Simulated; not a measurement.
# V_Zn (0) in a 36-atom cell of ZnS (F-43m)

Aim: the structure, spin and electronic states of V_Zn in ZnS (F-43m) with charge 0. The model is a cell of 36 host atoms with 1 Zn taken out.

Main program and level: unnamed code; plane-wave PAW DFT, r2SCAN; relaxation and single points of a defect supercell.

## Step 1: Set-up

The cell holds 35 atoms: 17 Zn and 18 S. Its edges and angles: a = 7.623 Å, b = 11.435 Å, c = 11.435 Å, α = 60.0°, β = 60.0°, γ = 60.0°. It derives from ZnS (space group F-43m). Nearest the centre at fractional (0.500, 0.333, 0.667): S4 at 2.33 Å, S6 at 2.33 Å, S22 at 2.33 Å, S10 at 2.33 Å, Zn25 at 3.81 Å, Zn7 at 3.81 Å, Zn19 at 3.81 Å, Zn34 at 3.81 Å.

Structure file:

```xyz
35
Lattice="0.0000 5.3903 5.3903 8.0855 0.0000 8.0855 8.0855 8.0855 0.0000" Properties=species:S:1:pos:R:3 pbc="T T T"
Zn    0.0000    0.0000    0.0000
S     4.0427    4.0427    4.0427
Zn    2.6952    2.6952    0.0000
S     6.7379    6.7379    4.0427
Zn    5.3903    5.3903    0.0000
S     9.4331    9.4331    4.0427
Zn    2.6952    0.0000    2.6952
S     6.7379    4.0427    6.7379
Zn    5.3903    2.6952    2.6952
S     9.4331    6.7379    6.7379
Zn    8.0855    5.3903    2.6952
S    12.1282    9.4331    6.7379
Zn    5.3903    0.0000    5.3903
S     9.4331    4.0427    9.4331
Zn    8.0855    2.6952    5.3903
S    12.1282    6.7379    9.4331
Zn   10.7806    5.3903    5.3903
S    14.8234    9.4331    9.4331
Zn    0.0000    2.6952    2.6952
S     4.0427    6.7379    6.7379
Zn    2.6952    5.3903    2.6952
S     6.7379    9.4331    6.7379
Zn    5.3903    8.0855    2.6952
S     9.4331   12.1282    6.7379
Zn    2.6952    2.6952    5.3903
S     6.7379    6.7379    9.4331
Zn    5.3903    5.3903    5.3903
S     9.4331    9.4331    9.4331
S    12.1282   12.1282    9.4331
Zn    5.3903    2.6952    8.0855
S     9.4331    6.7379   12.1282
Zn    8.0855    5.3903    8.0855
S    12.1282    9.4331   12.1282
Zn   10.7806    8.0855    8.0855
S    14.8234   12.1282   12.1282
```

The host's dielectric constants go in as inputs: 6.09 for the electrons alone, 9.21 with the ions, computed on the host (DFPT, PBEsol, on the r2SCAN cell), and a cell off the functional's own equilibrium shifts the ionic part.

The cell's shortest repeat is 7.6 Å.

Spin is on, and the cell's moment is fixed at 2 μB.

## Step 2: Relaxing the atoms, r2SCAN

Random displacements of about 0.05 Å break the site symmetry at the start, so that the relaxation can reach a distorted minimum if there is one. Forces are taken at one point at (¼, ¼, ¼). The moment is locked at 2 μB to get this spin state; other moments, where tried, are runs of their own.

q0_M2.relax/input.yaml reads:

```yaml
crystal:
  lattice:
    - [0.0, 2.69516123, 2.69516123]
    - [2.69516123, 0.0, 2.69516123]
    - [2.69516123, 2.69516123, 0.0]
  atoms:
    - { symbol: Zn, position: [0.0, 0.0, 0.0] }
    - { symbol: S, position: [0.75, 0.75, 0.75] }
  supercell: [2, 3, 3]
  defects: [{ vacancy: 28 }]
basis:
  ecutwfc: 500
  xc_grid: 2
hamiltonian:
  xc: r2scan
  pseudopotentials: { kind: paw, paw: { folder: soft_1 } }
kpoints:
  mp_grid: { grid: [1, 1, 1], shift: [0.25, 0.25, 0.25] }
magnetization:
  spin_polarized: true
  initial_magnetization: 2
  spin_locking: { lock_magnetization: hard }
scf:
  occupations: { method: fixed }
  max_iter: 100
output:
  forces: true
  charged_corrections: { epsilon: 6.09, static_epsilon: 9.21 }
relax:
  f_tol: 0.02
  max_steps: 80
  random_displacement: { amplitude: 0.05, seed: 5188 }
checkpoint:
  write: "../q0_M2.relax.run"
  compress: false
  write_wavefunctions: true
  write_every: 100000
```

On the command line:

```
> dft run input.yaml --threads 4 --pin off --max-ram 7536MiB --backend cpu --events-out ev --progress --plain --runs-dir out
```

Numbers of over 12 decimals in the logs are rounded to 6 here.

The program printed:

```text
[... repeated set-up lines and file paths are left out, and long positions are rounded to six places ...]
Warning: This run holds its total moment fixed (magnetization.spin_locking.lock_magnetization: hard) and mixes its density by anderson or broyden (scf.mixing.algorithm, typed or taken by auto). [...]
Engine: dft, x86_64-unknown-linux-gnu
Pseudopotentials: kind: paw
Pseudopotential: Zn, paw, valence charge 12, recommended cutoff 500 eV (meta_gga), soft_1/Zn.paw
Pseudopotential: S, paw, valence charge 6, recommended cutoff 500 eV (meta_gga), soft_1/S.paw
Functional definition: r2SCAN
  parameter k0 = 0.174
  parameter k1 = 0.065
  parameter a1 = 4.9479
  exchange = r2scan_x(k0 = k0, k1 = k1, a1 = a1)
  correlation = r2scan_c
Crystal: 35 atoms, lattice volume = 704.785 Å³
Basis set: ecut = 500 eV, 17901 PW (Γ), exchange–correlation on 120×180×180 points (8 copies of the dense FFT grid, shifted against one another)
Bands: 192, of which v1, the nominal top of the filled ones, is band 156 counted from 1 (155 counted from 0)
Symmetry: 1 space group operations
k-points: 1
Non-local potential: Zn, projectors of the file, l = 0: 2, l = 1: 2, l = 2: 3, l = 3: 1
Non-local potential: S, projectors of the file, l = 0: 2, l = 1: 2, l = 2: 1
PAW form: soft (Blöchl's): semilocal exchange-correlation on the pseudo side does not see the compensation charge
PAW frozen core: Zn, regenerated for the run's functional (the file was generated under x = pbe(κ = 0.804, μ = 0.219515), c = pbe(β = 0.066725))
PAW frozen core: S, regenerated for the run's functional (the file was generated under x = pbe(κ = 0.804, μ = 0.219515), c = pbe(β = 0.066725))
PAW one-centre angular grid: Zn, 590 points (default); XC on 160 Gauss nodes
PAW one-centre angular grid: S, 302 points (default); XC on 160 Gauss nodes
Initial density: superposition of atomic densities (chi_scale 0.1, normalization cell, long waves kept (reshape's long-wave potential 0.17 eV rms))
Starting moments: Σ|m| = 2 μB on 35 of 35 sites
Initial wavefunctions: pseudopotential atomic-orbital guess
Functional: x = r2scan, c = r2scan; τ floored in thin density (d = 2e-4 eV/Å³)
SCF iter   1: F=—  HF=-72871.780219 eV  |F-HF|=—  |Δ(HF+E_count)|=         —  Δρ=2.94e-2 (↑2.39e-2 ↓2.94e-2)  dr2=1.04e1  dr2_τ=6.64e-2  dr2_m=1.99e-1  M=2.000 μB ∫|m|=2.055 μB  β_m=1.20  ethr=3.10e-3  ⟨swp⟩=5.0  Hψ=1414  notcnv=0  defer=62
preconditioner: auto → Resta (q_TF=auto, 2.382 Å⁻¹)  ε∞=5.4  [insulator: Δε(μ)=0.120 eV  Ē_g=11.799 eV  n_scr=166 (ndim 8)  ℏωp=24.7 eV  f_vac=0.005  ε∞_Penn≈5.4]
spin=Collinear: Resta preconditioning applied to the charge; magnetization (m = ρ↑ − ρ↓) channel mixes plain (no charge-response kernel on spin).
SCF iter   2: F=—  HF=-72871.065663 eV  |F-HF|=—  |Δ(HF+E_count)|=   7.15e-1  Δρ=1.54e-2 (↑1.54e-2 ↓1.49e-2)  dr2=4.18e0  dr2_τ=8.03e-3  dr2_m=9.19e-3  M=2.000 μB ∫|m|=2.259 μB  β_m=1.20  ethr=3.10e-3  ⟨swp⟩=3.0  Hψ=710  notcnv=0  defer=66  κ⁻¹=1.0e0(r=1)
SCF iter   3: F=—  HF=-72870.975084 eV  |F-HF|=—  |Δ(HF+E_count)|=   9.06e-2  Δρ=6.23e-3 (↑6.05e-3 ↓6.23e-3)  dr2=8.52e-1  dr2_τ=3.30e-3  dr2_m=1.38e-2  M=2.000 μB ∫|m|=2.307 μB  β_m=1.20  ethr=1.34e-3  ⟨swp⟩=3.0  Hψ=671  notcnv=0  defer=66  κ⁻¹=9.7e-2(r=2)
SCF iter   4: F=—  HF=-72871.004054 eV  |F-HF|=—  |Δ(HF+E_count)|=   2.90e-2  Δρ=4.29e-3 (↑2.93e-3 ↓4.29e-3)  dr2=4.47e-1  dr2_τ=1.61e-3  dr2_m=1.34e-2  M=2.000 μB ∫|m|=2.266 μB  β_m=1.20  ethr=2.73e-4  ⟨swp⟩=3.0  Hψ=678  notcnv=0  defer=68  κ⁻¹=3.2e-2(r=3)
SCF iter   5: F=—  HF=-72871.022964 eV  |F-HF|=—  |Δ(HF+E_count)|=   1.89e-2  Δρ=4.03e-3 (↑2.63e-3 ↓4.03e-3)  dr2=4.41e-1  dr2_τ=1.10e-3  dr2_m=9.92e-3  M=2.000 μB ∫|m|=2.266 μB  β_m=1.20  ethr=1.43e-4  ⟨swp⟩=2.0  Hψ=604  notcnv=0  defer=68  κ⁻¹=6.0e-3(r=4)
SCF iter   6: F=—  HF=-72871.018684 eV  |F-HF|=—  |Δ(HF+E_count)|=   4.28e-3  Δρ=3.54e-3 (↑2.45e-3 ↓3.54e-3)  dr2=3.41e-1  dr2_τ=7.08e-4  dr2_m=5.91e-3  M=2.000 μB ∫|m|=2.260 μB  β_m=1.20  ethr=1.41e-4  ⟨swp⟩=2.0  Hψ=610  notcnv=0  defer=67  κ⁻¹=1.6e-3(r=5)
SCF iter   7: F=—  HF=-72871.025295 eV  |F-HF|=—  |Δ(HF+E_count)|=   6.61e-3  Δρ=2.48e-3 (↑1.66e-3 ↓2.48e-3)  dr2=1.41e-1  dr2_τ=5.84e-4  dr2_m=5.88e-3  M=2.000 μB ∫|m|=2.218 μB  β_m=1.20  ethr=1.09e-4  ⟨swp⟩=3.0  Hψ=660  notcnv=0  defer=68  κ⁻¹=2.8e-4(r=6)
SCF iter   8: F=—  HF=-72871.039025 eV  |F-HF|=—  |Δ(HF+E_count)|=   1.37e-2  Δρ=2.58e-3 (↑1.32e-3 ↓2.58e-3)  dr2=1.41e-1  dr2_τ=7.69e-4  dr2_m=8.62e-3  M=2.000 μB ∫|m|=2.237 μB  β_m=1.20  ethr=4.52e-5  ⟨swp⟩=2.0  Hψ=610  notcnv=0  defer=68  κ⁻¹=2.5e-4(r=7)
SCF iter   9: F=—  HF=-72871.048564 eV  |F-HF|=—  |Δ(HF+E_count)|=   9.54e-3  Δρ=1.57e-3 (↑7.55e-4 ↓1.57e-3)  dr2=4.92e-2  dr2_τ=3.71e-4  dr2_m=3.69e-3  M=2.000 μB ∫|m|=2.242 μB  β_m=1.20  ethr=4.52e-5  ⟨swp⟩=3.0  Hψ=617  notcnv=0  defer=68  κ⁻¹=2.3e-4(r=8)
SCF iter  10: F=—  HF=-72871.049776 eV  |F-HF|=—  |Δ(HF+E_count)|=   1.21e-3  Δρ=1.10e-3 (↑5.89e-4 ↓1.10e-3)  dr2=1.91e-2  dr2_τ=1.22e-4  dr2_m=1.39e-3  M=2.000 μB ∫|m|=2.244 μB  β_m=1.20  ethr=1.58e-5  ⟨swp⟩=3.0  Hψ=671  notcnv=0  defer=68  κ⁻¹=6.1e-4(r=8)
SCF iter  11: F=—  HF=-72871.050411 eV  |F-HF|=—  |Δ(HF+E_count)|=   6.35e-4  Δρ=1.67e-3 (↑4.19e-4 ↓1.67e-3)  dr2=4.34e-2  dr2_τ=3.02e-4  dr2_m=4.32e-3  M=2.000 μB ∫|m|=2.255 μB  β_m=1.20  ethr=6.13e-6  ⟨swp⟩=3.5  Hψ=817  notcnv=0  defer=68  κ⁻¹=6.5e-4(r=8)
SCF iter  12: F=—  HF=-72871.050521 eV  |F-HF|=—  |Δ(HF+E_count)|=   1.10e-4  Δρ=1.86e-3 (↑3.85e-4 ↓1.86e-3)  dr2=5.51e-2  dr2_τ=3.73e-4  dr2_m=5.58e-3  M=2.000 μB ∫|m|=2.258 μB  β_m=1.20  ethr=6.13e-6  ⟨swp⟩=2.5  Hψ=616  notcnv=0  defer=68  κ⁻¹=6.4e-4(r=8)
SCF iter  13: F=—  HF=-72871.049566 eV  |F-HF|=—  |Δ(HF+E_count)|=   9.56e-4  Δρ=1.11e-3 (↑3.35e-4 ↓1.11e-3)  dr2=2.04e-2  dr2_τ=1.33e-4  dr2_m=1.99e-3  M=2.000 μB ∫|m|=2.252 μB  β_m=1.20  ethr=6.13e-6  ⟨swp⟩=3.5  Hψ=757  notcnv=0  defer=68  κ⁻¹=3.6e-4(r=8)
SCF iter  14: F=—  HF=-72871.049504 eV  |F-HF|=—  |Δ(HF+E_count)|=   6.18e-5  Δρ=7.58e-4 (↑1.63e-4 ↓7.58e-4)  dr2=9.82e-3  dr2_τ=6.28e-5  dr2_m=9.51e-4  M=2.000 μB ∫|m|=2.249 μB  β_m=1.20  ethr=6.13e-6  ⟨swp⟩=2.0  Hψ=654  notcnv=0  defer=68  κ⁻¹=1.6e-4(r=8)
SCF iter  15: F=—  HF=-72871.049706 eV  |F-HF|=—  |Δ(HF+E_count)|=   2.02e-4  Δρ=2.41e-4 (↑9.35e-5 ↓2.41e-4)  dr2=1.01e-3  dr2_τ=8.49e-6  dr2_m=9.95e-5  M=2.000 μB ∫|m|=2.246 μB  β_m=1.20  ethr=3.15e-6  ⟨swp⟩=2.5  Hψ=615  notcnv=0  defer=67  κ⁻¹=3.0e-4(r=8)
SCF iter  16: F=—  HF=-72871.049805 eV  |F-HF|=—  |Δ(HF+E_count)|=   9.93e-5  Δρ=1.48e-4 (↑7.43e-5 ↓1.48e-4)  dr2=4.41e-4  dr2_τ=3.04e-6  dr2_m=2.66e-5  M=2.000 μB ∫|m|=2.246 μB  β_m=1.20  ethr=3.23e-7  ⟨swp⟩=2.5  Hψ=625  notcnv=0  defer=68  κ⁻¹=2.5e-4(r=8)
[...]
SCF 8 converged in 12 iterations: F = -72871.525620 eV  dr2 = 3.06e-9
relax step   8: F+E_penalty+E_count = -72871.52561959 eV  Δ(F+E_penalty+E_count) = -2.239e-4 eV  max|allowed force component| = 6.872e-3 eV/Å  Δτ_max = 0.0083 Å  (12 SCF iters, accepted)
NSCF: frozen V_eff on 1 k-points
the band table was solved once a step of the walk had ended and its energy, with any forces and stress, was formed, with the checks that follow a solve (1854 applications of the Hamiltonian). They found nothing against the state; [...]
iter 1 solved again at ethr=1.00e-12 eV; its pass at ethr=3.10e-3 eV (dr2=3.07e-9 eV) is discarded
SCF iter   1: F=—  HF=-72871.525620 eV  |F-HF|=—  |Δ(HF+E_count)|=         —  Δρ=3.40e-7 (↑3.32e-7 ↓3.40e-7)  dr2=3.05e-9  dr2_τ=1.08e-11  dr2_m=2.34e-11  M=2.000 μB ∫|m|=2.259 μB  β_m=1.20  ethr=1.00e-12  ⟨swp⟩=2.0  Hψ=1347  notcnv=0
SCF iter   2: F=-72871.525620 eV  HF=-72871.525620 eV  |F-HF|=1.12e-9  |Δ(HF+E_count)|=  9.02e-10  Δρ=2.69e-7 (↑2.59e-7 ↓2.69e-7)  dr2=2.06e-9  dr2_τ=6.11e-12  dr2_m=4.51e-12  M=2.000 μB ∫|m|=2.259 μB  ethr=1.00e-12  ⟨swp⟩=2.0  Hψ=703  notcnv=0
SCF 9 converged in 2 iterations: F = -72871.525620 eV  dr2 = 2.06e-9
NSCF: frozen V_eff on 1 k-points
the band table was solved once a step of the walk had ended and its energy, with any forces and stress, was formed, with the checks that follow a solve (1305 applications of the Hamiltonian). They found nothing against the state; [...]
SCF converged after 2 iterations
Stability not checked: this state was not tested for a lower state beside it, because the mixer in use, unlike msr1, does not test its closes by its own steps (another_mixer; see scf.mixing.algorithm and scf.lower_state_search)
Magnetization: 2.0000 μB (157.0000 up, 155.0000 down)
Absolute magnetization: 2.2696 μB (∫|ρ↑−ρ↓|, with the PAW one-centre terms)
Spin contamination: 0.0067 ħ² per cell (⟨S²⟩ above its minimum at these occupations)
Per-site moments (μB) at R_I (Å): [(0.00251696, 0.960557), (0.072250, 0.961920), (0.0044056, 0.962554), [... 32 left out ...]
Free energy (F): -72871.525620 eV
Harris-Foulkes:  -72871.525620 eV  (|F-HF|=1.12e-9)
Internal energy: -72871.525620 eV  (E = F + TS)
E sigma→0 (E₀):  -72871.525620 eV
Fermi energy:    5.119648 (↑ 5.119648, ↓ 5.009613) eV
--- Per-component energies (eV) ---
  E_band       = -142.712516
  E_kinetic    = 4375.683263
  E_local      = -39628.121452  (includes V_loc(G=0)·N_el)
  E_nonlocal   = 14662.269904
  E_hartree    = 15194.791827
  E_xc         = -2695.063903
  E_vxc        = -2469.400544  (∫ρ·V_xc dr)
  E_paw        = -43680.291846  (= ΣΔE_a)
  E_vpaw       = -7593.187769  (= ΣTr[D̂ρ^β])
  E_aug_tail   = 0.001183  (compensation charges beyond the density's cutoff)
  E_vtau       = 120.459310  (kinetic-family band-sum trace: ∫τ·v_τ [+ j·A + Jᵃ·Aᵃ] dr)
  E_ewald      = -21095.714308
  E_core_change = -5.080288  (= ΣΔE_core)
  E_smearing   = -0.000000  (= −TS)
  E_closure    = -0.000000  (closes the sum)
  Σ components = -72871.525620   (vs F -72871.525620, Δ=0.00e0)
--- Forces (eV/Å), atoms counted from 1 ---
  atom   1  Zn    -0.00179069     0.00065562    -0.00030690
  atom   2  S      0.00438597    -0.00113223    -0.00214232
  atom   3  Zn    -0.00086392     0.00040668     0.00035496
  atom   4  S     -0.00264151    -0.00054146    -0.00012775
  atom   5  Zn     0.00201771    -0.00484096    -0.00260288
  atom   6  S      0.00214722    -0.00067243     0.00147143
  atom   7  Zn     0.00225135     0.00287930     0.00163326
  atom   8  S      0.00262618    -0.00185873     0.00136128
  atom   9  Zn    -0.00150218     0.00235923     0.00019907
  atom  10  S     -0.00248035    -0.00256325     0.00203446
  atom  11  Zn     0.00210559     0.00431127    -0.00208003
  atom  12  S      0.00152979     0.00102755     0.00232458
  atom  13  Zn     0.00053668    -0.00072766     0.00017229
  atom  14  S     -0.00168445    -0.00229870     0.00078506
  atom  15  Zn     0.00044316     0.00172767     0.00115319
  atom  16  S     -0.00424203     0.00290950     0.00448431
  atom  17  Zn    -0.00320593    -0.00012873    -0.00268114
  atom  18  S      0.00194978     0.00249267    -0.00390674
  atom  19  Zn     0.00156711     0.00160968    -0.00353583
  atom  20  S      0.00087323     0.00249802     0.00314756
  atom  21  Zn    -0.00062001     0.00120638    -0.00182997
  atom  22  S     -0.00089823     0.00074326    -0.00089111
  atom  23  Zn    -0.00192207    -0.00076067     0.00269293
  atom  24  S     -0.00614103    -0.00687963     0.00525213
  atom  25  Zn    -0.00154443    -0.00191183    -0.00200328
  atom  26  S      0.00120840    -0.00287750    -0.00199097
  atom  27  Zn     0.00125961    -0.00068304    -0.00300042
  atom  28  S     -0.00016621     0.00184865     0.00354092
  atom  29  S      0.00085360     0.00033458     0.00034501
  atom  30  Zn     0.00024301    -0.00086352    -0.00175215
  atom  31  S     -0.00077461     0.00325231    -0.00297322
  atom  32  Zn    -0.00141633     0.00157168    -0.00107454
  atom  33  S      0.00359244    -0.00262939     0.00029387
  atom  34  Zn     0.00286630    -0.00175022     0.00108459
  atom  35  S     -0.00083041     0.00116280     0.00041888
  max |Σ_I F_I| component: 2.67e-4 eV/Å
--- Band table (eV) ---
  k-point 0 ↑: bands = ["-8.4294", "-7.8978", "-7.8512", "-7.8326", [... 184 left out ...] "12.3359", "12.3377", "12.3777", "12.4487"]
  k-point 0 ↓: bands = ["-8.3472", "-7.8129", "-7.7721", "-7.7638", [... 184 left out ...] "12.3608", "12.3644", "12.4064", "12.4799"]
--- Relaxed structure (8 steps of the walk, 6 accepted, 0 SCFs on fresh bases) ---
  F+E_penalty+E_count = -72871.52561959 eV   max|allowed force component| = 6.872e-3 eV/Å
  atoms:
    - { symbol: Zn, position: [-0.000525, 0.001735, -0.000453] }
    - { symbol: S, position: [0.371010, 0.251611, 0.251748] }
    - { symbol: Zn, position: [-0.001062, 0.001126, 0.333804] }
    - { symbol: S, position: [0.384038, 0.255433, 0.588094] }
    - { symbol: Zn, position: [-0.006456, 0.007602, 0.665166] }
    - { symbol: S, position: [0.375358, 0.249065, 0.920049] }
    - { symbol: Zn, position: [0.005938, 0.332302, -0.002708] }
    - { symbol: S, position: [0.375056, 0.583277, 0.249916] }
    - { symbol: Zn, position: [-0.006682, 0.332514, 0.340274] }
    - { symbol: S, position: [0.375287, 0.587300, 0.581807] }
    - { symbol: Zn, position: [0.016315, 0.325880, 0.658383] }
    - { symbol: S, position: [0.377001, 0.583257, 0.915972] }
    - { symbol: Zn, position: [0.002334, 0.666141, -0.001139] }
    - { symbol: S, position: [0.374567, 0.917067, 0.249719] }
    - { symbol: Zn, position: [-0.000571, 0.666917, 0.334372] }
    - { symbol: S, position: [0.370954, 0.919041, 0.584319] }
    - { symbol: Zn, position: [0.005873, 0.664769, 0.665010] }
    - { symbol: S, position: [0.375080, 0.917282, 0.915899] }
    - { symbol: Zn, position: [0.500382, 0.002783, -0.002677] }
    - { symbol: S, position: [0.873349, 0.251059, 0.250402] }
    - { symbol: Zn, position: [0.497205, 0.001843, 0.334473] }
    - { symbol: S, position: [0.862849, 0.254389, 0.587046] }
    - { symbol: Zn, position: [0.494075, 0.009968, 0.663793] }
    - { symbol: S, position: [0.876586, 0.251145, 0.914924] }
    - { symbol: Zn, position: [0.501454, 0.332390, -0.001570] }
    - { symbol: S, position: [0.875349, 0.583726, 0.249279] }
    - { symbol: Zn, position: [0.494188, 0.331124, 0.342612] }
    - { symbol: S, position: [0.876581, 0.582199, 0.583856] }
    - { symbol: S, position: [0.875738, 0.583352, 0.916041] }
    - { symbol: Zn, position: [0.500857, 0.666993, -0.000378] }
    - { symbol: S, position: [0.872967, 0.917747, 0.250330] }
    - { symbol: Zn, position: [0.500232, 0.664783, 0.335444] }
    - { symbol: S, position: [0.873413, 0.917766, 0.583738] }
    - { symbol: Zn, position: [0.501466, 0.665599, 0.665088] }
    - { symbol: S, position: [0.875366, 0.916585, 0.916398] }
```

The job ended after 2.1 min (4 threads of Intel Xeon 6975P-C (Granite Rapids), shared host; peak memory 2.5 GiB).

Relaxation path:

| step | energy less that of the first step (eV) | largest force component (eV/Å) |
| --- | --- | --- |
| 1 | 0.0000 | 0.6465 |
| 2 | -0.3342 | 0.3503 |
| 3 | -0.4610 | 0.1428 |
| 4 | -0.4587 | 0.1782 |
| 5 | -0.4726 | 0.0871 |
| 6 | -0.4704 | 0.1196 |
| 7 | -0.4755 | 0.0230 |
| 8 | -0.4757 | 0.0069 |

Relaxation steps 4, 6 were tried and not accepted.

The atoms that moved most (Å, from the sites as typed, ahead of the random displacement, the mean shift of all atoms taken out):

| atom | dx | dy | dz | length |
| --- | --- | --- | --- | --- |
| S4 | 0.074 | 0.087 | 0.087 | 0.143 |
| Zn11 | -0.135 | 0.020 | 0.022 | 0.138 |
| Zn23 | 0.049 | -0.056 | 0.043 | 0.086 |
| Zn27 | 0.049 | 0.043 | -0.055 | 0.086 |
| S22 | 0.057 | -0.036 | -0.036 | 0.077 |
| Zn9 | 0.041 | 0.019 | -0.049 | 0.067 |
| Zn5 | 0.041 | -0.048 | 0.021 | 0.066 |
| Zn7 | -0.038 | 0.009 | 0.018 | 0.043 |

Final coordinates:

```xyz
35
Lattice="0.0000 5.3903 5.3903 8.0855 0.0000 8.0855 8.0855 8.0855 0.0000" Properties=species:S:1:pos:R:3 pbc="T T T"
Zn    0.0104   -0.0065    0.0112
S     4.0699    4.0354    4.0343
Zn    2.7081    2.6932    0.0034
S     6.8203    6.8251    4.1354
Zn    5.4397    5.3434    0.0267
S     9.4529    9.4623    4.0371
Zn    2.6649    0.0101    2.7188
S     6.7368    4.0424    6.7377
Zn    5.4398    2.7153    2.6525
S     9.4528    6.7271    6.7715
Zn    7.9582    5.4113    2.7228
S    12.1220    9.4382    6.7481
Zn    5.3769    0.0034    5.3987
S     9.4340    4.0381    9.4340
Zn    8.0959    2.7005    5.3893
S    12.1554    6.7241    9.4305
Zn   10.7519    5.4086    5.4066
S    14.8222    9.4273    9.4385
Zn    0.0009    2.6756    2.7197
S     4.0546    6.7323    6.7376
Zn    2.7193    5.3845    2.6950
S     6.8034    9.3976    6.7079
Zn    5.4477    8.0303    2.7438
S     9.4282   12.1227    6.7557
Zn    2.6748    2.6903    5.3905
S     6.7352    6.7340    9.4381
Zn    5.4475    5.4340    5.3411
S     9.4281    9.4458    9.4324
S    12.1233   12.1271    9.4372
Zn    5.3899    2.6967    8.0927
S     9.4445    6.7296   12.1260
Zn    8.0873    5.4086    8.0715
S    12.1404    9.4278   12.1286
Zn   10.7592    8.0806    8.0848
S    14.8206   12.1280   12.1295
```

The largest force component ends at 0.0069 eV/Å, within the tolerance of 0.02 eV/Å. The energy fell by 0.48 eV, counted from the randomly displaced start.

The atoms nearest to the centre after the run:

| atom | distance (Å) |
| --- | --- |
| S4 | 2.183 |
| S22 | 2.259 |
| S6 | 2.366 |
| S10 | 2.371 |
| Zn23 | 3.737 |
| Zn27 | 3.741 |
| Zn5 | 3.744 |
| Zn9 | 3.746 |
| Zn7 | 3.773 |
| Zn17 | 3.778 |
| Zn11 | 3.779 |
| Zn19 | 3.780 |
| Zn32 | 3.789 |
| Zn25 | 3.794 |
| Zn34 | 3.796 |

[end of part 1 of 2]

[Logs are printed without paths, hosts, clocks, repeated set-up lines and the standing remarks that a program may print on its own settings, such as how far it seeks lower states.]

[Hosts, paths, dates, database ids (printed as entryN), source tags and the programs' standing remarks are cut or masked in the printed files.]

[A defect's name tells the site on which it was built; relaxed atoms can leave that site.]

[For some hosts the program warned that the k-mesh of the response run may be too coarse for force constants and the static dielectric constant; such warnings are not shown here.]
